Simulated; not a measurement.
## MgIn2O4 (Fd-3m): a many-body input that goes wrong, and its mend

What is wrong with this input for MgIn2O4 (Fd-3m)?

Main program and level: unnamed code; G0W0 on LDA, plane waves, PAW.

### 1. The starting structure

The structure is cubic, space group Fd-3m (No. 227). The conventional cell has a = 9.060 Å, b = 9.060 Å, c = 9.060 Å, α = 90.00°, β = 90.00°, γ = 90.00°. Nearest to Mg lie 4 O at 2.05 Å. Nearest to In lie 6 O at 2.21 Å. Nearest to O lie 1 Mg at 2.05 Å and 3 In at 2.21 Å. Farther neighbours and most contacts between anions are not listed.

The cell and positions are those that the Materials Project relaxed with its own functionals (PBE, PBE+U or r2SCAN), kept fixed. The default PAW set here is soft_2. Its files were made with PBE.

### 2. First try

Input file input.yaml:

```yaml
crystal:
  lattice:
    - [0.0, 4.529841, 4.529841]
    - [4.529841, 0.0, 4.529841]
    - [4.529841, 4.529841, 0.0]
  atoms:
    - { symbol: Mg, position: [0.75, 0.75, 0.75] }
    - { symbol: Mg, position: [0.5, 0.5, 0.5] }
    - { symbol: In, position: [0.625, 0.125, 0.125] }
    - { symbol: In, position: [0.125, 0.125, 0.125] }
    - { symbol: In, position: [0.125, 0.625, 0.125] }
    - { symbol: In, position: [0.125, 0.125, 0.625] }
    - { symbol: O, position: [0.369122, 0.369122, 0.369122] }
    - { symbol: O, position: [0.357366, 0.880878, 0.880878] }
    - { symbol: O, position: [0.880878, 0.880878, 0.357366] }
    - { symbol: O, position: [0.880878, 0.357366, 0.880878] }
    - { symbol: O, position: [0.369122, 0.369122, 0.892634] }
    - { symbol: O, position: [0.369122, 0.892634, 0.369122] }
    - { symbol: O, position: [0.880878, 0.880878, 0.880878] }
    - { symbol: O, position: [0.892634, 0.369122, 0.369122] }
kpoints:
  mp_grid: { grid: [2, 2, 2] }
hamiltonian:
  xc: lda
scf:
  occupations: { method: fixed }
gw:
  n_empty_bands: 196
  ecut_chi: 60
  qp_bands: [v4, c4]
  qp_kpoints: band_edges
  screening: { model: contour_deformation }
  static_remainder: true
```

Started as:

```sh
dft run input.yaml --threads 3 --pin off --max-ram 92160MiB --backend cpu --events-out ev --progress --plain --runs-dir out
```

Numbers of over 12 decimals in the logs are rounded to 6 here.

The log of the run:

```text
Error: gw.static_remainder: true with hamiltonian.pseudopotentials.kind: paw|paw_fr|all_electron — the remainder's closure is formed of plane waves alone, without the terms of the atoms; leave out gw.static_remainder, or use kind: nc
```

The job ended after 0.04 s (3 threads of AMD EPYC 7R13 (Zen 3), shared host; peak memory 0.037 GiB).

Q: What is the fault?

The input was rejected at the start.

The program's message: “Error: gw.static_remainder: true with hamiltonian.pseudopotentials.kind: paw|paw_fr|all_electron — the remainder's closure is formed of plane waves alone, without the terms of the atoms; leave out gw. …”

The fault: static remainder on PAW. The remainder's closure is built from plane waves alone and lacks the terms inside the atoms.

### 3. A better input

Now the one-shot GW correction: screening in the RPA, then the self-energy of the levels asked for.

input.yaml, as its differences from that of step 2:

```diff
@@ -27,4 +27,4 @@
 gw:
-  n_empty_bands: 196
-  ecut_chi: 60
+  n_empty_bands: 473
+  ecut_chi: 108
   qp_bands: [v4, c4]
@@ -32,2 +32 @@
   screening: { model: contour_deformation }
-  static_remainder: true
```

Started as:

```sh
dft run input.yaml --threads 3 --pin off --max-ram 92160MiB --backend cuda --events-out ev --progress --plain --runs-dir out --devices 1 --max-vram 13GiB
```

The log of the run:

```text
GPUs: using 1 of 1 available (devices: 1).
[...]
device memory: the entry about to start is reckoned to put 4.2 GiB on a device that reports 43.6 GiB free (of which the cap on the GPU budget leaves the run 13.0 GiB)
GPU FFT provider: cuFFT
GPU libraries: cuBLAS 13.8.2, cuFFT 12.4.0, cuSOLVER 12.3.4
Crystal: 14 atoms, lattice volume = 185.900 Å³
Basis set: ecut = 420 eV, 3695 PW (Γ)
Bands: 74, of which v1, the nominal top of the filled ones, is band 60 counted from 1 (59 counted from 0)
Symmetry: 48 space group operations
[...]
k-points: 3 of 8
[...]
GPU buffer pool allocated for 91125 grid points (all kernels)
GPU transforms: local potential and band sums: pruned to the plane-wave sphere, on 45×45×45
[...]
SCF iter   1: F=—  HF=-30080.681723 eV  |F-HF|=—  |Δ(HF+E_count)|=         —  Δρ=1.81e-2  dr2=5.28e-1  ethr=1.77e-3  ⟨swp⟩=5.0  Hψ=790  notcnv=0  defer=34
[...]
0    57      6.6849   -26.8325     4.6158   -21.7753  0.7291     6.2387     6.2435  root
     0    58      6.7498   -26.8084     4.6037   -21.7651  0.7293     6.3055     6.3102  root
     0    59      6.7498   -26.8084     4.6037   -21.7651  0.7293     6.3055     6.3102  root
     0    60      6.7498   -26.8084     4.6037   -21.7651  0.7293     6.3055     6.3102  root
     0    61      8.4309   -10.9628    -3.4337   -15.2448  0.7973     9.2944     9.2791  root
     0    62     11.9174    -9.6715    -4.3639   -15.2046  0.7976    13.1252    13.0866  root
     0    63     11.9174    -9.6715    -4.3639   -15.2046  0.7976    13.1252    13.0866  root
     0    64     11.9174    -9.6715    -4.3639   -15.2046  0.7976    13.1252    13.0866  root
[...]
2    61     11.4828   -13.9220    -3.7176   -18.8859  0.7707    12.7740    12.7291  root
     2    62     11.4828   -13.9220    -3.7176   -18.8859  0.7707    12.7740    12.7291  root
     2    63     12.9939   -13.8883    -4.4274   -19.7820  0.7639    14.5413    14.4602  root
     2    64     12.9939   -13.8883    -4.4274   -19.7820  0.7639    14.5413    14.4602  root
[key lines of the parts left out:]
SCF converged after 7 iterations
Free energy (F): -30080.525477 eV
Fermi energy:    6.749775 eV
```

The job ended after 14 s (1 × NVIDIA H100 80GB HBM3 (shared by 6 runs) with 3 threads; peak memory 1.3 GiB).

In the SCF lines HF is the Harris–Foulkes energy and dr2 the Hartree energy of the density residual, in eV; the loop may stop once dr2 is under the threshold and the program's other checks hold. Hψ counts applications of the Hamiltonian.

Numbers from this step:

- bands summed: 533
- RPA ε∞ on this mesh (eigenvalues): 4.998, 4.998, 4.998
- plane waves in the screening matrix: 459
- q-points in the mesh: 8
- G0W0 gap on the mesh: 2.969 eV
- k of the valence top: 0, 0, 0
- k of the conduction bottom: 0, 0, 0
- starting gap on the mesh: 1.681 eV
- Z at the valence top: 0.7293
- Z at the conduction bottom: 0.7973
- least direct G0W0 gap on the computed points: 2.969 eV

The gap on the mesh goes from 1.68 eV to 2.97 eV, a correction of +1.29 eV. Between the two edge states, bare exchange in place of the xc potential would open the gap by 9.33 eV, and correlation takes back 8.04 eV.

### 4. Summary of results

| Quantity | Value |
| --- | --- |
| first try | refused after 0.04 s |
| better run | G0W0 gap on the mesh 2.97 eV (2×2×2 mesh, 473 empty bands, screening to 108 eV) |

In words: The second run differs in: empty bands, screening cutoff (eV) and static remainder. Bands and cutoff are finite, so the gap is not at the basis limit. The miss can reach some tenths of an eV and take either sign; the mesh is an error of its own. The 2×2×2 mesh is coarse for this cell (its supercell is 13 Å along the shortest edge). The RPA ε∞ on it, from the LDA start, is 5.00; such meshes misread the long-range screening, most where the gap is narrow. The many-body steps are scalar-relativistic: spin-orbit coupling is not in them.

[Paths, hosts, dates, memory and timing lines, banners, echoed tables and standing remarks are left out of the program output.]

[Logs are printed without paths, hosts, clocks, repeated set-up lines and the standing remarks that a program may print on its own settings, such as how far it seeks lower states.]

[Runs of the session that timed out or met a known fault of the program may be left out.]

[Cells called generated may have been cut or substituted from an entry of the Crystallography Open Database or the Materials Project.]

[Hosts, paths, dates, database ids (printed as entryN), source tags and the programs' standing remarks are cut or masked in the printed files.]
